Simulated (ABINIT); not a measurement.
## MgO (P6_3/mmc): bands and cutoff in G0W0 with ABINIT

Wanted: a converged G0W0 gap of MgO (P6_3/mmc), or an estimate of the limit.

Calculated with ABINIT 10.8.3; LDA and many-body steps on it, plane waves.

This is a report of a sequence of runs, with most program output left out.

## Step 1: Starting point

It takes space group P6_3/mmc (No. 194, hexagonal). The conventional cell has a = 3.486 Å, b = 3.486 Å, c = 4.178 Å, α = 90.00°, β = 90.00°, γ = 120.00°. Nearest to Mg lie 5 O at 2.01 to 2.09 Å. Nearest to O lie 5 Mg at 2.01 to 2.09 Å. Farther neighbours and most contacts between anions are not listed.

The cell and positions are those that the Materials Project relaxed with its own functionals (PBE, PBE+U or r2SCAN), kept fixed. This is not the form that MgO usually takes at ambient conditions.

## Step 2: Empty states on the mesh, 3×3×4 mesh, 1140 bands

This step: ABINIT 10.8.3; DFT, LDA, plane waves, norm-conserving pseudopotentials.

The sums over transitions need many empty states on a uniform mesh; this step solves for them.

run.abi reads:

```
acell 3*1.0 Angstrom
rprim 
  3.486377862706 0.000000000024 0.000000000000
  -1.743188931373 3.019291796283 0.000000000000
  0.000000000000 0.000000000000 4.178041220000
ntypat 2
znucl 12 8
natom 4
typat 1 1 2 2
xred 
  0.666666666667 0.333333333333 0.750000000000
  0.333333333333 0.666666666667 0.250000000000
  0.666666666667 0.333333333333 0.250000000000
  0.333333333333 0.666666666667 0.750000000000
pp_dirpath "pseudos"
pseudos "Mg.upf, O.upf"
ecut 38
ngkpt 3 3 4
nshiftk 1
shiftk 0 0 0
kptopt 1
chksymbreak 0
irdden 1
istwfk *1
nband 1140
prtvol 0
optdriver 6
gwr_task "HDIAGO"
paral_kgb 0
occopt 1
indata_prefix "in"
outdata_prefix "out"
tmpdata_prefix "tmp"
```

Command:

```
$ OMP_NUM_THREADS=1 mpirun -n 4 abinit run.abi > log
```

It took 98 s on 4 MPI ranks of Arm Neoverse V1, shared host; peak memory 2.8 GiB; 6.5 min of CPU time.

This step gave:

| Quantity | Value |
| --- | --- |
| gap | 3.366 eV |
| k of the valence top | 0, 0, 0 |
| k of the conduction bottom | 0, 0, 0 |
| least direct gap | 3.366 eV |
| k points computed | 9 |
| lowest point of the top converged band, above the valence top | 488.0582 eV |

On this mesh the gap is 3.366 eV.

The density comes from a self-consistent run that is not shown.

## Step 3: Screening, 3×3×4 mesh, 155 bands, screening to 149.7 eV

The RPA dielectric matrix is built and inverted for each q.

This step: RPA screening on LDA, plane waves, norm-conserving pseudopotentials.

Changes to run.abi since step 2:

```diff
@@ -22,10 +22,11 @@
 chksymbreak 0
-irdden 1
 istwfk *1
-nband 1140
-prtvol 0
-optdriver 6
-gwr_task "HDIAGO"
-paral_kgb 0
 occopt 1
+irdwfk 1
+optdriver 3
+nband 155
+ecuteps 5.5
+inclvkb 2
+awtr 1
+symchi 1
 indata_prefix "in"
```

Run time: 32 s. Hardware: 4 MPI ranks; peak memory 0.93 GiB; 2.1 min of CPU time.

Numbers from this step:

| Quantity | Value |
| --- | --- |
| ε∞ with local fields, on this mesh, along the program's q direction | 3.000 |
| the same without local fields | 3.237 |
| plasma frequency | 31.67 eV |
| plane waves in the screening matrix | 177 |

Local fields lower ε∞ by 7 %. On a Γ-centred mesh this coarse the value itself is usually too large, while a short band sum pulls it down.

## Step 4: 155 bands, 149.7 eV

The self-energy is evaluated for the states that the input lists, and the levels follow from it, in one-shot runs by the linearised quasiparticle equation.

This step: G0W0 on LDA, plane waves, norm-conserving pseudopotentials.

Changes to run.abi since step 3:

```diff
@@ -25,8 +25,17 @@
 irdwfk 1
-optdriver 3
+optdriver 4
 nband 155
+gwcalctyp 0
+ecutsigx 38
+symsigma 1
+nkptgw 2
+kptgw 
+  0.0000000000 0.0000000000 0.0000000000
+  0.0000000000 0.0000000000 0.5000000000
+bdgw 
+  14 18
+  13 18
 ecuteps 5.5
-inclvkb 2
-awtr 1
-symchi 1
+irdscr 1
+ppmodel 1
 indata_prefix "in"
```

The job ended after 8.8 s (4 MPI ranks; peak memory 0.83 GiB; 35 s of CPU time).

Numbers from this step:

| Property | Result |
| --- | --- |
| G0W0 gap on the points computed | 5.653 eV |
| starting gap on the mesh | 3.366 eV |
| k of the valence top | 0, 0, 0 |
| k of the conduction bottom | 0, 0, 0 |
| Z at the valence top | 0.802 |
| Z at the conduction bottom | 0.859 |
| least direct G0W0 gap on the computed points | 5.653 eV |

The gap on the mesh goes from 3.37 eV to 5.65 eV, a correction of +2.29 eV.

## Step 5: Screening, 3×3×4 mesh, 237 bands, screening to 203.5 eV

This step: RPA screening on LDA, plane waves, norm-conserving pseudopotentials.

Changes to run.abi since step 4:

```diff
@@ -25,17 +25,8 @@
 irdwfk 1
-optdriver 4
-nband 155
-gwcalctyp 0
-ecutsigx 38
-symsigma 1
-nkptgw 2
-kptgw 
-  0.0000000000 0.0000000000 0.0000000000
-  0.0000000000 0.0000000000 0.5000000000
-bdgw 
-  14 18
-  13 18
-ecuteps 5.5
-irdscr 1
-ppmodel 1
+optdriver 3
+nband 237
+ecuteps 7.48
+inclvkb 2
+awtr 1
+symchi 1
 indata_prefix "in"
```

Elapsed: 64 s, on 4 MPI ranks; peak memory 1.2 GiB.

This step gave:

| Property | Result |
| --- | --- |
| ε∞ with local fields, on this mesh, along the program's q direction | 2.996 |
| the same without local fields | 3.241 |
| plasma frequency | 31.67 eV |
| plane waves in the screening matrix | 279 |

## Step 6: 237 bands, 203.5 eV

This step: G0W0 on LDA, plane waves, norm-conserving pseudopotentials.

Changes to run.abi since step 5:

```diff
@@ -25,8 +25,17 @@
 irdwfk 1
-optdriver 3
+optdriver 4
 nband 237
+gwcalctyp 0
+ecutsigx 38
+symsigma 1
+nkptgw 2
+kptgw 
+  0.0000000000 0.0000000000 0.0000000000
+  0.0000000000 0.0000000000 0.5000000000
+bdgw 
+  14 18
+  13 18
 ecuteps 7.48
-inclvkb 2
-awtr 1
-symchi 1
+irdscr 1
+ppmodel 1
 indata_prefix "in"
```

Wall time 24 s (4 MPI ranks); peak memory 1.2 GiB.

Numbers from this step:

| Item | Value |
| --- | --- |
| G0W0 gap on the points computed | 5.768 eV |
| starting gap on the mesh | 3.366 eV |
| k of the valence top | 0, 0, 0 |
| k of the conduction bottom | 0, 0, 0 |
| Z at the valence top | 0.8 |
| Z at the conduction bottom | 0.858 |
| least direct G0W0 gap on the computed points | 5.768 eV |

Against G0W0 in ABINIT (3×3×4 mesh, 155 bands, screening to 149.7 eV, Godby-Needs plasmon pole), the gap moves by +0.115 eV.

## Step 7: Screening, 3×3×4 mesh, 353 bands, screening to 269.4 eV

This step: RPA screening on LDA, plane waves, norm-conserving pseudopotentials.

Changes to run.abi since step 6:

```diff
@@ -25,17 +25,8 @@
 irdwfk 1
-optdriver 4
-nband 237
-gwcalctyp 0
-ecutsigx 38
-symsigma 1
-nkptgw 2
-kptgw 
-  0.0000000000 0.0000000000 0.0000000000
-  0.0000000000 0.0000000000 0.5000000000
-bdgw 
-  14 18
-  13 18
-ecuteps 7.48
-irdscr 1
-ppmodel 1
+optdriver 3
+nband 353
+ecuteps 9.9
+inclvkb 2
+awtr 1
+symchi 1
 indata_prefix "in"
```

Run time: 2.9 min. Hardware: 4 MPI ranks; peak memory 1.7 GiB.

This step gave:

```yaml
eps_infinity_with_local_fields_on_this_mesh_along_the_program_s_q_direction: 2.994
the_same_without_local_fields: 3.242
plasma_frequency: 31.67 eV
plane_waves_in_the_screening_matrix: 443
```

## Step 8: 353 bands, 269.4 eV

This step: G0W0 on LDA, plane waves, norm-conserving pseudopotentials.

Changes to run.abi since step 7:

```diff
@@ -25,8 +25,17 @@
 irdwfk 1
-optdriver 3
+optdriver 4
 nband 353
+gwcalctyp 0
+ecutsigx 38
+symsigma 1
+nkptgw 2
+kptgw 
+  0.0000000000 0.0000000000 0.0000000000
+  0.0000000000 0.0000000000 0.5000000000
+bdgw 
+  14 18
+  13 18
 ecuteps 9.9
-inclvkb 2
-awtr 1
-symchi 1
+irdscr 1
+ppmodel 1
 indata_prefix "in"
```

Wall time 82 s (4 MPI ranks); peak memory 1.9 GiB; 5.5 min of CPU time.

Numbers from this step:

```
G0W0 gap on the points computed              : 5.847 eV
starting gap on the mesh                     : 3.366 eV
k of the valence top                         : 0, 0, 0
k of the conduction bottom                   : 0, 0, 0
least direct G0W0 gap on the computed points : 5.847 eV
```

Against G0W0 in ABINIT (3×3×4 mesh, 237 bands, screening to 203.5 eV, Godby-Needs plasmon pole), the gap moves by +0.079 eV.

## Step 9: Screening, 3×3×4 mesh, 534 bands, screening to 359.2 eV

This step: RPA screening on LDA, plane waves, norm-conserving pseudopotentials.

Changes to run.abi since step 8:

```diff
@@ -25,17 +25,8 @@
 irdwfk 1
-optdriver 4
-nband 353
-gwcalctyp 0
-ecutsigx 38
-symsigma 1
-nkptgw 2
-kptgw 
-  0.0000000000 0.0000000000 0.0000000000
-  0.0000000000 0.0000000000 0.5000000000
-bdgw 
-  14 18
-  13 18
-ecuteps 9.9
-irdscr 1
-ppmodel 1
+optdriver 3
+nband 534
+ecuteps 13.2
+inclvkb 2
+awtr 1
+symchi 1
 indata_prefix "in"
```

Wall time 8.3 min (4 MPI ranks); peak memory 2.6 GiB; 33 min of CPU time.

This step gave:

```yaml
eps_infinity_with_local_fields_on_this_mesh_along_the_program_s_q_direction: 2.993
the_same_without_local_fields: 3.243
plasma_frequency: 31.67 eV
plane_waves_in_the_screening_matrix: 709
```

## Step 10: 534 bands, 359.2 eV

This step: G0W0 on LDA, plane waves, norm-conserving pseudopotentials.

Changes to run.abi since step 9:

```diff
@@ -25,8 +25,17 @@
 irdwfk 1
-optdriver 3
+optdriver 4
 nband 534
+gwcalctyp 0
+ecutsigx 38
+symsigma 1
+nkptgw 2
+kptgw 
+  0.0000000000 0.0000000000 0.0000000000
+  0.0000000000 0.0000000000 0.5000000000
+bdgw 
+  14 18
+  13 18
 ecuteps 13.2
-inclvkb 2
-awtr 1
-symchi 1
+irdscr 1
+ppmodel 1
 indata_prefix "in"
```

Run time: 5.1 min. Hardware: 4 MPI ranks; peak memory 3.3 GiB.

Numbers from this step:

```yaml
g0w0_gap_on_the_points_computed: 5.909 eV
starting_gap_on_the_mesh: 3.366 eV
k_of_the_valence_top: 0, 0, 0
k_of_the_conduction_bottom: 0, 0, 0
least_direct_g0w0_gap_on_the_computed_points: 5.909 eV
```

Against G0W0 in ABINIT (3×3×4 mesh, 353 bands, screening to 269.4 eV, Godby-Needs plasmon pole), the gap moves by +0.062 eV.

## Step 11: Screening, 3×3×4 mesh, 785 bands, screening to 466.9 eV

This step: RPA screening on LDA, plane waves, norm-conserving pseudopotentials.

Changes to run.abi since step 10:

```diff
@@ -25,17 +25,8 @@
 irdwfk 1
-optdriver 4
-nband 534
-gwcalctyp 0
-ecutsigx 38
-symsigma 1
-nkptgw 2
-kptgw 
-  0.0000000000 0.0000000000 0.0000000000
-  0.0000000000 0.0000000000 0.5000000000
-bdgw 
-  14 18
-  13 18
-ecuteps 13.2
-irdscr 1
-ppmodel 1
+optdriver 3
+nband 785
+ecuteps 17.16
+inclvkb 2
+awtr 1
+symchi 1
 indata_prefix "in"
```

Run time: 24 min. Hardware: 4 MPI ranks; peak memory 4.3 GiB.

Numbers from this step:

* ε∞ with local fields, on this mesh, along the program's q direction: 2.992
* the same without local fields: 3.243
* plasma frequency: 31.67 eV
* plane waves in the screening matrix: 999

## Step 12: 785 bands, 466.9 eV

This step: G0W0 on LDA, plane waves, norm-conserving pseudopotentials.

Changes to run.abi since step 11:

```diff
@@ -25,8 +25,17 @@
 irdwfk 1
-optdriver 3
+optdriver 4
 nband 785
+gwcalctyp 0
+ecutsigx 38
+symsigma 1
+nkptgw 2
+kptgw 
+  0.0000000000 0.0000000000 0.0000000000
+  0.0000000000 0.0000000000 0.5000000000
+bdgw 
+  14 18
+  13 18
 ecuteps 17.16
-inclvkb 2
-awtr 1
-symchi 1
+irdscr 1
+ppmodel 1
 indata_prefix "in"
```

Wall time 15 min (4 MPI ranks); peak memory 6.1 GiB.

This step gave:

```yaml
g0w0_gap_on_the_points_computed: 5.948 eV
starting_gap_on_the_mesh: 3.366 eV
k_of_the_valence_top: 0, 0, 0
k_of_the_conduction_bottom: 0, 0, 0
least_direct_g0w0_gap_on_the_computed_points: 5.948 eV
```

Against G0W0 in ABINIT (3×3×4 mesh, 534 bands, screening to 359.2 eV, Godby-Needs plasmon pole), the gap moves by +0.039 eV.

## Step 13: The runs together

Times are wall times on 4 MPI ranks of Arm Neoverse V1, shared host. The host was busy with other work, so they are no guide to cost. A run's time includes the screening step that it read.

| run | mesh | bands | screening cutoff (eV) | DFT gap (eV) | gap on the mesh (eV) | direct (eV) | ε∞ used | time |
| --- | --- | --- | --- | --- | --- | --- | --- | --- |
| 155 bands, 149.7 eV | 3×3×4 | 155 | 149.7 | 3.366 | 5.653 | 5.653 | 3.00 | 41 s |
| 237 bands, 203.5 eV | 3×3×4 | 237 | 203.5 | 3.366 | 5.768 | 5.768 | 3.00 | 88 s |
| 353 bands, 269.4 eV | 3×3×4 | 353 | 269.4 | 3.366 | 5.847 | 5.847 | 2.99 | 4.2 min |
| 534 bands, 359.2 eV | 3×3×4 | 534 | 359.2 | 3.366 | 5.909 | 5.909 | 2.99 | 13 min |
| 785 bands, 466.9 eV | 3×3×4 | 785 | 466.9 | 3.366 | 5.948 | 5.948 | 2.99 | 39 min |

## Step 14: What came out

```json
{
 "155 bands, 149.7 eV": "5.653 eV",
 "237 bands, 203.5 eV": "5.768 eV",
 "353 bands, 269.4 eV": "5.847 eV",
 "534 bands, 359.2 eV": "5.909 eV",
 "785 bands, 466.9 eV": "5.948 eV",
 "known limits": "not at the basis limit; coarse k mesh"
}
```

What this shows: From the first rung to the last the gap moves by +0.29 eV for 57 times the time. In the G0W0 runs levels were corrected at 2 k points alone, so a gap called «on the mesh» is the least over those, and an edge elsewhere would be missed. The 3×3×4 mesh is coarse for this cell, which bears on the long-range parts of exchange and screening.

[Paths, hosts, dates, memory and timing lines, banners, echoed tables and standing remarks are left out of the program output.]

[Logs are printed without paths, hosts, clocks, repeated set-up lines and the standing remarks that a program may print on its own settings, such as how far it seeks lower states.]

[Runs of the session that timed out or met a known fault of the program may be left out.]

[Hosts, paths, dates, database ids (printed as entryN), source tags and the programs' standing remarks are cut or masked in the printed files.]

[G0W0 gaps are taken among the corrected bands and points alone; a level outside them can change the order at an edge.]

[Where the unnamed code stands beside ABINIT at settings called matched, ABINIT's density can come from a denser mesh and the files from another edition; pairs whose starting gaps differed by over 0.03 eV were left out, so agreement reads better than it is.]
